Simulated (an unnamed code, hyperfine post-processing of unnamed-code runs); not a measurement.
# 7Li NMR of paramagnetic LiCoPO4, part 2 of 2

Aim: the shifts that the unpaired electrons of Co give to the NMR lines of 7Li, 31P and 17O in LiCoPO4 at 320 K.

DFT, PBEsol+U, plane-wave PAW, default files, collinear spin, scalar-relativistic.

So far. Step 2 (The ferromagnetic state): Spin density in the ac plane at fractional y = 0.094, with atoms of Co and O within 0.2 Å of it.

## 3. Reversing single moments

Above the ordering point the moments are not free: their couplings set the Weiss constant, which scales every shift. Reversing one ion measures these couplings, and shows at once how much of each shift that ion sends.

File input.yaml:

```yaml
crystal:
  lattice:
    - [4.129992013, -2.883032, 0.0]
    - [4.129992013, 2.883032, 0.0]
    - [-0.525983561, 0.0, 15.9319343704]
  atoms:
    - { symbol: Co, position: [0.9107548337, 0.4111983925, 0.5818798552], spin: -2.5 }
    - { symbol: Co, position: [0.4111983925, 0.9107548337, 0.0818798552], spin: 2.5 }
    - { symbol: Co, position: [0.5887853812, 0.089164051, 0.918129344], spin: 2.5 }
    - { symbol: Co, position: [0.089164051, 0.5887853812, 0.418129344], spin: 2.5 }
    - { symbol: P, position: [0.2379468452, 0.7388985509, 0.6289378823] }
    - { symbol: P, position: [0.2611003864, 0.7620223243, 0.8710754438] }
    - { symbol: P, position: [0.7388985509, 0.2379468452, 0.1289378823] }
    - { symbol: P, position: [0.7620223243, 0.2611003864, 0.3710754438] }
    - { symbol: O, position: [0.1434015714, 0.6480064961, 0.5414015926] }
    - { symbol: O, position: [0.6480064961, 0.1434015714, 0.0414015926] }
    - { symbol: O, position: [0.3519576642, 0.8565267037, 0.9586204488] }
    - { symbol: O, position: [0.8565267037, 0.3519576642, 0.4586204488] }
    - { symbol: O, position: [0.3799104218, 0.4378379856, 0.8581767823] }
    - { symbol: O, position: [0.4378379856, 0.3799104218, 0.3581767823] }
    - { symbol: O, position: [0.5621208583, 0.6200796407, 0.6418330892] }
    - { symbol: O, position: [0.6200796407, 0.5621208583, 0.1418330892] }
    - { symbol: O, position: [0.9363702128, 0.8658324103, 0.8594790297] }
    - { symbol: O, position: [0.8658324103, 0.9363702128, 0.3594790297] }
    - { symbol: O, position: [0.1340909347, 0.0636269125, 0.6405357013] }
    - { symbol: O, position: [0.0636269125, 0.1340909347, 0.1405357013] }
    - { symbol: O, position: [0.0938440671, 0.6035748112, 0.6914480822] }
    - { symbol: O, position: [0.6035748112, 0.0938440671, 0.1914480822] }
    - { symbol: O, position: [0.3964669212, 0.9061206343, 0.8085801391] }
    - { symbol: O, position: [0.9061206343, 0.3964669212, 0.3085801391] }
    - { symbol: Li, position: [0.2538718996, 0.252959579, 0.7490598736] }
    - { symbol: Li, position: [0.252959579, 0.2538718996, 0.2490598736] }
    - { symbol: Li, position: [0.7469997207, 0.7464487897, 0.7508397358] }
    - { symbol: Li, position: [0.7464487897, 0.7469997207, 0.2508397358] }
magnetization:
  spin_polarized: true
kpoints:
  mp_grid: { grid: [5, 5, 2] }
scf:
  lower_state_search: "off"
  occupations: { method: fermi_dirac, width: 0.02 }
hamiltonian:
  xc: pbesol
  hubbard: [{ species: Co, l: d, u_eff: 3.3 }]
output:
  efg:
    contact_densities: true
    quadrupole_moments_barn: { Co: 0.42, O: -0.02558, Li: -0.0401 }
  forces: false
```

Started as:

```
dft run input.yaml --threads 8 --pin off --max-ram 16384MiB --backend cpu --events-out ev --progress --plain --runs-dir out
```

Log:

```text
[a pick of lines, long numbers rounded; other set-up, energy and force rows are left out]
[...]
atom   1  Co V_zz =    -5.274493   η = 0.2569   by run symmetry: allowed   C_q = -53.5654 MHz
[...]
atom   2  Co V_zz =    -5.439301   η = 0.2853   by run symmetry: allowed   C_q = -55.2391 MHz
[...]
atom   3  Co V_zz =    -5.447292   η = 0.2831   by run symmetry: allowed   C_q = -55.3203 MHz
[...]
atom   4  Co V_zz =    -5.280981   η = 0.2568   by run symmetry: allowed   C_q = -53.6313 MHz
[...]
atom   5  P  V_zz =    +1.945405   η = 0.1123   by run symmetry: allowed
[...]
atom   6  P  V_zz =    +1.950715   η = 0.1116   by run symmetry: allowed
[...]
atom   7  P  V_zz =    +1.947922   η = 0.1111   by run symmetry: allowed
[...]
atom   8  P  V_zz =    +1.947032   η = 0.1124   by run symmetry: allowed
[...]
atom   9  O  V_zz =    +9.214234   η = 0.5476   by run symmetry: allowed   C_q = -5.6992 MHz
[...]
atom  14  O  V_zz =    +9.698703   η = 0.2929   by run symmetry: allowed   C_q = -5.9989 MHz
[...]
atom  15  O  V_zz =    +9.696861   η = 0.2923   by run symmetry: allowed   C_q = -5.9977 MHz
[...]
atom  16  O  V_zz =    +9.694705   η = 0.2904   by run symmetry: allowed   C_q = -5.9964 MHz
[...]
atom  21  O  V_zz =    +8.579091   η = 0.2180   by run symmetry: allowed   C_q = -5.3064 MHz
[...]
atom  22  O  V_zz =    +8.596730   η = 0.2132   by run symmetry: allowed   C_q = -5.3173 MHz
[...]
atom  23  O  V_zz =    +8.595324   η = 0.2156   by run symmetry: allowed   C_q = -5.3164 MHz
[...]
atom  24  O  V_zz =    +8.585349   η = 0.2178   by run symmetry: allowed   C_q = -5.3102 MHz
[...]
atom  25  Li V_zz =    +0.429530   η = 0.4462   by run symmetry: allowed   C_q = -0.4165 MHz
[...]
atom  26  Li V_zz =    +0.429538   η = 0.4463   by run symmetry: allowed   C_q = -0.4165 MHz
[...]
atom  27  Li V_zz =    +0.429636   η = 0.4469   by run symmetry: allowed   C_q = -0.4166 MHz
[...]
atom  28  Li V_zz =    +0.429641   η = 0.4470   by run symmetry: allowed   C_q = -0.4166 MHz
[...]
Occupation matrices written to <dir>
```

Wall time 2.2 min (8 threads of Arm Neoverse V1, shared host); peak memory 3.5 GiB; 17 min of CPU time.

The parallel state has -33125.4450 eV at zero smearing. Each flip reverses one ion with all its periodic images. It gives an energy and, by half the change of the contact field, the share of that set of ions in each shift at 320 K (ppm; atoms of one site can get unlike shares):

| atom reversed | energy (eV) | change (meV) | Li | P | O(1) | O(2) | O(3) |
| --- | --- | --- | --- | --- | --- | --- | --- |
| Co1 | -33125.4460 | -1.0 | -20 / -16 / 7.8 / 8.1 | -6.6 / -0.6 / 2770 / 5570 | 5.3 / 18 / 9790 / 12900 | 16 to 13200, 7 values | 6.6 / 115 / 397 / 6410 |
| Co3 | -33125.4460 | -1.0 | -20 / -16 / 7.7 / 8.1 | -6.6 / -0.5 / 2770 / 5570 | 5.8 / 18 / 9780 / 12900 | 16 to 13200, 7 values | 6.4 / 115 / 397 / 6420 |

In mean-field theory Θ = ΔE (S + 1) / (6 S k_B), as a plain mean over the flips, not weighted by how often each ion occurs: Θ = -3 K. Couplings between an ion and its own images are missing, but in this cell they lie beyond the nearest magnetic neighbours. Θ = 0 is used for the shifts.

## 4. Other levels of theory

Spin transfer to the ligands hangs on how far the functional delocalises the open shell, so other levels show how much the fields depend on it.

Contact fields (T) with all moments parallel; times on 8 threads of Arm Neoverse V1, shared host. Each level takes the cutoff that its files ask for.

| level | moment (μB) | time | Li | P | O(1) | O(2) | O(3) |
| --- | --- | --- | --- | --- | --- | --- | --- |
| PBEsol +U Co 3.3 eV | 12.00 | 84 s | -0.00584 | 2.38 | 6.49 | 3.80 | 1.98 |
| PBEsol +U Co 3 eV | 12.00 | 63 s | -0.00599 | 2.39 | 6.61 | 3.87 | 2.01 |
| r2SCAN +U Co 1 eV | 12.00 | 2.2 min | -0.0159 | 2.45 | 7.60 | 4.51 | 2.25 |

## 5. Scaling to the paramagnet

The shift is δ = B · g μB (S + 1) / (3 k_B (T − Θ)) with g = 2; at 320 K and Θ = 0 K one tesla gives 3499 ppm. The anisotropy is a sum over point dipoles on the Co ions, scaled alike; on atoms bound to Co, spin in their own p shell adds an anisotropy that this leaves out.

| site | nucleus | δ_iso (ppm) | reduced anisotropy (ppm) | asymmetry |
| --- | --- | --- | --- | --- |
| Li | 7Li | -20 | 1170 | 0.17 |
| P | 31P | 8320 | 528 | 0.80 |
| O(1) | 17O | 22700 | -1910 | 0.21 |
| O(2) | 17O | 13300 | 2410 | 0.10 |
| O(3) | 17O | 6930 | 1560 | 0.12 |

The reduced anisotropy is δ_zz − δ_iso, with zz the principal value farthest from δ_iso. The Weiss constant adds its own doubt: exchange couplings from semilocal functionals with a U can miss even their sign, and a Θ lower by 100 K would lower every shift by 24 %.

7Li MAS at 11.7 T (193.6 MHz), 40 kHz, 320 K; contact and dipolar shift alone, no orbital or quadrupolar part; lines under 1.5 % of the strongest are left out. Lines of the NMR spectrum (strongest = 100):

| position (ppm) | label | intensity |
| --- | --- | --- |
| -1053.4 | Li -5 | 1.9 |
| -846.8 | Li -4 | 8.4 |
| -640.2 | Li -3 | 40 |
| -433.6 | Li -2 | 100 |
| -227.0 | Li -1 | 71 |
| -20.4 | Li centre | 44 |
| 186.2 | Li +1 | 16 |
| 392.8 | Li +2 | 42 |
| 599.4 | Li +3 | 32 |
| 806.0 | Li +4 | 30 |
| 1012.5 | Li +5 | 14 |
| 1219.1 | Li +6 | 5.6 |
| 1425.7 | Li +7 | 1.6 |

31P MAS at 11.7 T (201.8 MHz), 40 kHz, 320 K; contact and dipolar shift alone, no orbital or quadrupolar part; lines under 1.5 % of the strongest are left out. Lines of the NMR spectrum (strongest = 100):

| position (ppm) | label | intensity |
| --- | --- | --- |
| 7729.6 | P -3 | 6.6 |
| 7927.8 | P -2 | 25 |
| 8126.0 | P -1 | 89 |
| 8324.1 | P centre | 100 |
| 8522.3 | P +1 | 69 |
| 8720.5 | P +2 | 31 |
| 8918.7 | P +3 | 8.5 |
| 9116.8 | P +4 | 1.6 |

## 6. A run that failed

One trial run was spoilt on purpose (a moment without spin polarisation).

Edit input.yaml of step 3 so:

```diff
@@ -6,6 +6,6 @@
   atoms:
-    - { symbol: Co, position: [0.9107548337, 0.4111983925, 0.5818798552], spin: -2.5 }
-    - { symbol: Co, position: [0.4111983925, 0.9107548337, 0.0818798552], spin: 2.5 }
-    - { symbol: Co, position: [0.5887853812, 0.089164051, 0.918129344], spin: 2.5 }
-    - { symbol: Co, position: [0.089164051, 0.5887853812, 0.418129344], spin: 2.5 }
+    - { symbol: Co, position: [0.9107548337, 0.4111983925, 0.5818798552], spin: 2.0 }
+    - { symbol: Co, position: [0.4111983925, 0.9107548337, 0.0818798552], spin: 3.0 }
+    - { symbol: Co, position: [0.5887853812, 0.089164051, 0.918129344], spin: 3.0 }
+    - { symbol: Co, position: [0.089164051, 0.5887853812, 0.418129344], spin: 3.0 }
     - { symbol: P, position: [0.2379468452, 0.7388985509, 0.6289378823] }
@@ -34,4 +34,2 @@
     - { symbol: Li, position: [0.7464487897, 0.7469997207, 0.2508397358] }
-magnetization:
-  spin_polarized: true
 kpoints:
@@ -41,2 +39,3 @@
   occupations: { method: fermi_dirac, width: 0.02 }
+  max_iter: 80
 hamiltonian:
@@ -48,2 +47,2 @@
     quadrupole_moments_barn: { Co: 0.42, O: -0.02558, Li: -0.0401 }
-  forces: false
+  forces: true
```

Log:

```text
Error: inconsistent input (magnetization.spin_polarized): false but per-atom `spin:`, `per_species`, `initial_magnetization`, `magnetic_field`, or `spin_locking` is set
```

It took 0.03 s on 8 threads; peak memory 0.031 GiB.

The program refused it. It gives no fields.

## 7. Outcome

```
spin of Co                                   : 1.50
Weiss constant, mean field (rough, not used) : -3 K
7Li contact shift at 320 K, Θ = 0 K          : -20 ppm
31P contact shift at 320 K, Θ = 0 K          : 8320 ppm
17O contact shift at 320 K, Θ = 0 K          : 22700, 13300, 6930 ppm
```

In words: At 320 K the Co moments shift 7Li on Li by -20 ppm, 31P on P by 8320 ppm, 17O on O(1) by 22700 ppm, 17O on O(2) by 13300 ppm and 17O on O(3) by 6930 ppm, scaled with a pure Curie law. No measured Weiss constant is at hand, and the one from single flips is too rough to scale with, so the shifts are given for a pure Curie law; each 30 K of Θ would move them by about 9 %. Over the levels shown that keep the moment, the field at Li runs from -0.0159 T (r2SCAN +U Co 1 eV) to -0.00584 T (PBEsol +U Co 3.3 eV). The shift of Li is negative: the spin density at the nucleus is opposite to the Co moments, the mark of spin polarisation outweighing delocalisation. All this holds only well above the ordering temperature and the strongest exchange, neither of which is computed. The orbital (chemical) shift and the pseudocontact shift from g anisotropy are not included. The moment is taken as spin only; Co in this state can carry an orbital part, which raises the real effective moment. For anions bound to the magnetic ion the point-dipole anisotropy lacks the spin in their own p orbitals, and their lines are broad and relax fast. On O(3) total and valence fields differ by over a quarter of the total (by up to 0.25 times the total); that core part hangs on the functional and on the program's treatment of the cores, and where it exceeds the total neither size nor sign of the shift is settled. The dipole sum is for a spherical crystallite; bulk susceptibility, which broadens real lines, and quadrupolar couplings are left out.

[Logs are printed without paths, hosts, clocks, repeated set-up lines and the standing remarks that a program may print on its own settings, such as how far it seeks lower states.]

[Hosts, paths, dates, database ids (printed as entryN), source tags and the programs' standing remarks are cut or masked in the printed files.]
